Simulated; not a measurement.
# Formation energy and levels of the vacancy V_F in KPF6 (R-3)

Aim: at which Fermi levels does V_F in KPF6 (R-3) change its charge? The model is a cell of 64 host atoms with 1 F taken out.

Calculated with an electronic-structure code; place-levels on PBEsol runs: charge-transition levels and formation energies with image-charge correction and potential alignment at the atomic sites.

## 1. The structure

The cell holds 63 atoms: 8 K, 8 P and 47 F. Its edges and angles: a = 9.665 Å, b = 9.665 Å, c = 9.665 Å, α = 98.2°, β = 98.2°, γ = 98.2°. It derives from KPF6 (space group R-3). Nearest the centre at fractional (0.624, 0.463, 0.613): P57 at 1.63 Å, F32 at 2.29 Å, F51 at 2.29 Å, F14 at 2.31 Å, F37 at 2.31 Å, K41 at 2.91 Å, K56 at 2.91 Å, F44 at 2.94 Å.

As a file:

```xyz
63
Lattice="7.3059 4.2181 4.7174 -7.3059 4.2181 4.7174 0.0000 -8.4361 4.7174" Properties=species:S:1:pos:R:3 pbc="T T T"
K     0.0000    0.0000    3.5380
P     0.0000    0.0000    0.0000
F    -2.4695    1.5192    3.3042
F    -0.0809   -2.8983    3.3042
F    -2.5505   -1.3791    3.7719
F     0.0809    2.8983    3.7719
F     2.4695   -1.5192    3.7719
F     2.5505    1.3791    3.3042
K     0.0000   -4.2181    5.8967
P     0.0000   -4.2181    2.3587
F    -2.4695   -2.6988    5.6629
F    -0.0809   -7.1163    5.6629
F    -2.5505   -5.5971    6.1306
F     0.0809   -1.3198    6.1306
F     2.4695   -5.7373    6.1306
F     2.5505   -2.8390    5.6629
K    -3.6529    2.1090    5.8967
P    -3.6529    2.1090    2.3587
F    -6.1225    3.6283    5.6629
F    -3.7339   -0.7893    5.6629
F    -6.2034    0.7300    6.1306
F    -3.5720    5.0073    6.1306
F    -1.1834    0.5898    6.1306
F    -1.1025    3.4881    5.6629
K    -3.6529   -2.1090    8.2554
P    -3.6529   -2.1090    4.7174
F    -6.1225   -0.5898    8.0216
F    -3.7339   -5.0073    8.0216
F    -6.2034   -3.4881    8.4893
F    -3.5720    0.7893    8.4893
F    -1.1834   -3.6283    8.4893
F    -1.1025   -0.7300    8.0216
K     3.6529    2.1090    5.8967
P     3.6529    2.1090    2.3587
F     1.1834    3.6283    5.6629
F     3.5720   -0.7893    5.6629
F     1.1025    0.7300    6.1306
F     3.7339    5.0073    6.1306
F     6.1225    0.5898    6.1306
F     6.2034    3.4881    5.6629
K     3.6529   -2.1090    8.2554
P     3.6529   -2.1090    4.7174
F     3.5720   -5.0073    8.0216
F     1.1025   -3.4881    8.4893
F     3.7339    0.7893    8.4893
F     6.1225   -3.6283    8.4893
F     6.2034   -0.7300    8.0216
K     0.0000    4.2181    8.2554
P     0.0000    4.2181    4.7174
F    -2.4695    5.7373    8.0216
F    -0.0809    1.3198    8.0216
F    -2.5505    2.8390    8.4893
F     0.0809    7.1163    8.4893
F     2.4695    2.6988    8.4893
F     2.5505    5.5971    8.0216
K     0.0000    0.0000   10.6141
P     0.0000    0.0000    7.0761
F    -2.4695    1.5192   10.3803
F    -0.0809   -2.8983   10.3803
F    -2.5505   -1.3791   10.8480
F     0.0809    2.8983   10.8480
F     2.4695   -1.5192   10.8480
F     2.5505    1.3791   10.3803
```

Known beforehand: the electronic dielectric constant, (1.88, 1.88, 1.92), and the static one, (7.64, 7.64, 5.17), computed on the host (DFPT, PBEsol).

The cell's shortest repeat is 9.7 Å.

## 2. What was run first

Levels follow from differences of total energies between charge states, each relaxed by itself.

The atoms start from small random displacements. Forces are taken at one point at (¼, ¼, ¼). The cell holds 1 electron more than the neutral one, with a uniform background that keeps it neutral on the whole.

One state's input; the others differ in charge, spin, start and seed, and in occupations where the table says so.

The input, qm1.relax/input.yaml:

```yaml
crystal:
  lattice:
    - [3.65294278, 2.1090275, 2.35869553]
    - [-3.65294278, 2.1090275, 2.35869553]
    - [0.0, -4.218055, 2.35869553]
  atoms:
    - { symbol: K, position: [0.5, 0.5, 0.5] }
    - { symbol: P, position: [0.0, 0.0, 0.0] }
    - { symbol: F, position: [0.24899503, 0.92503078, 0.22683984] }
    - { symbol: F, position: [0.22683984, 0.24899503, 0.92503078] }
    - { symbol: F, position: [0.07496922, 0.77316016, 0.75100497] }
    - { symbol: F, position: [0.77316016, 0.75100497, 0.07496922] }
    - { symbol: F, position: [0.75100497, 0.07496922, 0.77316016] }
    - { symbol: F, position: [0.92503078, 0.22683984, 0.24899503] }
  supercell: [2, 2, 2]
  defects: [{ vacancy: 42 }]
total_charge: -1
basis:
  ecutwfc: 420
  xc_grid: 2
hamiltonian:
  xc: pbesol
kpoints:
  mp_grid: { grid: [1, 1, 1], shift: [0.25, 0.25, 0.25] }
scf:
  occupations: { method: fixed }
  max_iter: 80
output:
  forces: true
  charged_corrections: { epsilon: [1.88, 1.88, 1.92], static_epsilon: [7.64, 7.64, 5.17] }
relax:
  f_tol: 0.02
  max_steps: 80
  random_displacement: { seed: 2102 }
checkpoint:
  write: "../qm1.relax.run"
  compress: false
  write_wavefunctions: true
  write_every: 100000
```

Run with:

```console
dft run input.yaml --threads 4 --pin off --max-ram 6594MiB --backend cpu --events-out ev --progress --plain --runs-dir out
```

The run of this state that the levels use, under PBEsol:

The input, qm1.point/input.yaml:

```yaml
crystal:
  checkpoint: "../qm1.relax.run"
  host: checkpoint
total_charge: -1
basis:
  ecutwfc: 420
  xc_grid: 2
hamiltonian:
  xc: pbesol
kpoints:
  mp_grid: { grid: [1, 1, 1], shift: [0.25, 0.25, 0.25] }
scf:
  occupations: { method: fixed }
  max_iter: 80
output:
  forces: true
  eigenvalues: true
  charged_corrections:
    epsilon: [1.88, 1.88, 1.92]
    static_epsilon: [7.64, 7.64, 5.17]
    defect_position: [0.631754, 0.461405, 0.609064]
  eigenstates: { localisation: true }
  populations: true
  band_densities: [{ bands: [v1, v1] }, { bands: [c1, c1] }]
  write_density: true
  write_potential: true
  volumetric_format: npy
  elf: true
checkpoint:
  read: "../qm1.relax.run"
  write: "../qm1.point.run"
  compress: false
  write_wavefunctions: false
  write_every: 100000
```

Relaxations under PBEsol at one point at (¼, ¼, ¼); times on 4 threads of Arm Neoverse V2, shared host:

| charge | moment (μB) | occupations | outcome | steps | largest displacement against the far atoms (Å) | time |
| --- | --- | --- | --- | --- | --- | --- |
| −1 | 0 | fixed | converged | 11 | 0.27 | 1.7 min |
| 0 | 1 | fixed | converged | 8 | 0.20 | 2.5 min |
| +1 | 0 | fixed | converged | 14 | 1.15 | 2 min |

Single points under PBEsol at one point at (¼, ¼, ¼); times on 4 threads of Arm Neoverse V2, shared host:

| charge | moment (μB) | occupations | outcome | time |
| --- | --- | --- | --- | --- |
| −1 | 0 | fixed | converged | 10 s |
| 0 | 1 | fixed | converged | 24 s |
| +1 | 0 | fixed | converged | 11 s |

Distances (Å) from the ideal centre to the nearest atoms after relaxation with PBEsol:

| charge | moment (μB) | 1. | 2. | 3. | 4. | 5. | 6. |
| --- | --- | --- | --- | --- | --- | --- | --- |
| −1 | 0 | P 1.49 | F 2.41 | F 2.42 | F 2.57 | F 2.58 | F 2.73 |
| 0 | 1 | P 1.65 | F 2.22 | F 2.26 | F 2.42 | F 2.45 | F 2.75 |
| +1 | 0 | F 1.22 | P 1.77 | F 2.11 | F 2.26 | F 2.47 | F 2.85 |

## 3. Placing the levels, PBEsol

A charged cell interacts with its images and the background, and its potential has another zero than the host's. place-levels removes the first by a point-charge model, screened by the static dielectric constant since the ions have relaxed around the charge, and the second by comparing potentials at atoms far from the defect.

The host is a run of the defect-free crystal in the same cutoffs, grids and k-points, so that basis and sampling errors cancel in part in the differences. The host is run in a cell of 8 atoms on a matching mesh. Its band edges are searched through the zone by a band path, so the gap is smaller than, or equal to, that on the mesh. Chemical potentials are energies per atom of F (F2 molecule), run with the same functional and cutoff.

The input, levels.point.yaml:

```yaml
host:
  run: host.point.run
states: [qm1.point.run, q0_M1.point.run, qp1.point.run]
geometry_from:
  qm1.point.run: qm1.relax.run
  q0_M1.point.run: q0_M1.relax.run
  qp1.point.run: qp1.relax.run
  host.point.run: host.relax.run
chemical_potentials:
  F:
    energy: -797.642924
    dataset: <sha256 of the dataset>
```

Run with:

```console
dft place-levels levels.point.yaml -- --threads 4 --pin off --max-ram 6594MiB
```

Numbers of over 12 decimals in the logs are rounded to 6 here.

Output:

```text
[... repeated set-up lines and file paths are left out, and long positions are rounded to six places ...]
(+1/0) 4.269 eV above the valence edge, 2.984 eV under the conduction edge
(0/-1) 4.879 eV above the valence edge, 2.374 eV under the conduction edge
formation energy of charge +1: +0.933 eV with the Fermi level at the valence edge
formation energy of charge 0: +5.201 eV with the Fermi level at the valence edge
formation energy of charge -1: +10.080 eV with the Fermi level at the valence edge
  edges by pbesol, gap 7.253 eV; the host is sampled to repeats of 14.61 Å
  the defect's cells are sampled to repeats of 14.61 Å, like sampling
  charge +1: -55719.4928 eV with its correction of +0.255 eV, at epsilon [7.64, 7.64, 5.17], aligned at sites: -0.0636 eV, mean over 34 atomic sites at or beyond 4.83 Å from the host's site at [0.6245, 0.4625, 0.6134] by the defect at [0.6318, 0.4614, [...]
  charge 0: +0.000 eV for its dipole among its images, +0.000 omitted
  charge -1: -55709.3640 eV with its correction of +0.421 eV, at epsilon [7.64, 7.64, 5.17], aligned at sites: -0.1021 eV, mean over 34 atomic sites at or beyond 4.83 Å from the host's site at [0.6245, 0.4625, 0.6134] by the defect at [0.6318, 0.4614, [...]
  of states[2] (qp1.point.run): how wide its charge is, is not read beside other atoms or cores, and a band state would take no correction. [...]
  of states[0] (qm1.point.run): how wide its charge is, is not read beside other atoms or cores, and a band state would take no correction. [...]
```

Elapsed: 0.16 s, on 4 threads of Arm Neoverse V2, shared host.

Levels between the charges placed, in eV above the valence top:

|  | gap (eV) | (+1/0) | (0/−1) |
| --- | --- | --- | --- |
| PBEsol | 7.25 | 4.27 | 4.88 |

Corrections by state:

| charge | moment (μB) | image terms and alignment (eV) | band filling (eV) | ε used | over the lowest of its charge, as the program ranks them, band filling apart (eV) |
| --- | --- | --- | --- | --- | --- |
| +1 | 0.0 | 0.255 | - | principal values (5.17, 7.64, 7.64) | 0.000 |
| 0 | 1.0 | 0.000 | - | - | 0.000 |
| −1 | 0.0 | 0.421 | - | principal values (5.17, 7.64, 7.64) | 0.000 |

From the program's caveats on the states, each cut to its opening words:

- charge +1, −1: how wide its charge is, is not read beside other atoms or cores, and a band state would take no correction
- charge +1: its alignment with the host at atomic sites is doubtful: the mean over the far sites moves by +0.1970 eV from their farther parts to their nearer, more than [...]
- charge +1: its displacements don't fall off away from the defect: farther atoms stand 0.068 Å off the host's places
- charge −1: its alignment with the host at atomic sites is doubtful: the mean over the far sites moves by -0.1778 eV from their farther parts to their nearer, more than [...]

Chemical potentials of the elements' reference phases, run alike. Formation energies (elemental references), with the Fermi level at the valence top and at the conduction bottom (gap 7.25 eV):

| charge | at valence top (eV) | at conduction bottom (eV) | correction included (eV) |
| --- | --- | --- | --- |
| +1 | 0.93 | 8.19 | 0.26 |
| 0 | 5.20 | 5.20 | 0.00 |
| −1 | 10.08 | 2.83 | 0.42 |

(Fermi level (eV), lowest formation energy (eV)): (0.00, 0.93), (0.66, 1.59), (1.32, 2.25), (1.98, 2.91), (2.64, 3.57), (3.29, 4.23), (3.96, 4.89), (4.62, 5.20), (5.28, 4.80), (5.94, 4.14), (6.59, 3.49), (7.25, 2.83)

Transition levels lie at 4.27 eV (+1/0) and 4.88 eV (0/−1) above the valence top.

## 4. Summary of results

```yaml
gap_of_the_host: 7.25 eV (PBEsol)
level_plus_1_over_0: 4.27 eV above the valence top
level_0_minus_1: 4.88 eV above the valence top
lowest_of_the_charges_placed_just_above_the_valence_top_0p02_ev: +1
lowest_of_the_charges_placed_just_below_the_conduction_bottom_0p02_ev: −1
lowest_formation_energy_at_mid_gap_of_the_charges_run_elemental_references: 4.56 eV
```

In words: Of the charges placed (−1, 0 and +1), the lowest changes at 4.27 eV (+1/0) and 4.88 eV (0/−1) above the valence top, in a gap of 7.25 eV. Charges above +1 and below −1 were not placed, so these runs say nothing of levels that involve them. States placed: +1 at 0 μB; 0 at 1 μB; −1 at 0 μB. Other spin states or structures, where not listed, weren't placed. The program doubts the alignment of potentials for at least one state, a sign that the cell is small. Limits: one k-point off the zone centre stands for the whole zone; PBEsol makes the gap too small and tends to spread out bound carriers; where a gas molecule sets a chemical potential or the host's formation energy, its binding is uncorrected.

[Logs are printed without paths, hosts, clocks, repeated set-up lines and the standing remarks that a program may print on its own settings, such as how far it seeks lower states.]

[Hosts, paths, dates, database ids (printed as entryN), source tags and the programs' standing remarks are cut or masked in the printed files.]

[Where a table of states has a column of steps, it counts the stored structures, which are thinned; the runs took as many ionic steps or more.]

[A defect's name tells the site on which it was built; relaxed atoms can leave that site.]

[For some hosts the program warned that the k-mesh of the response run may be too coarse for force constants and the static dielectric constant; such warnings are not shown here.]
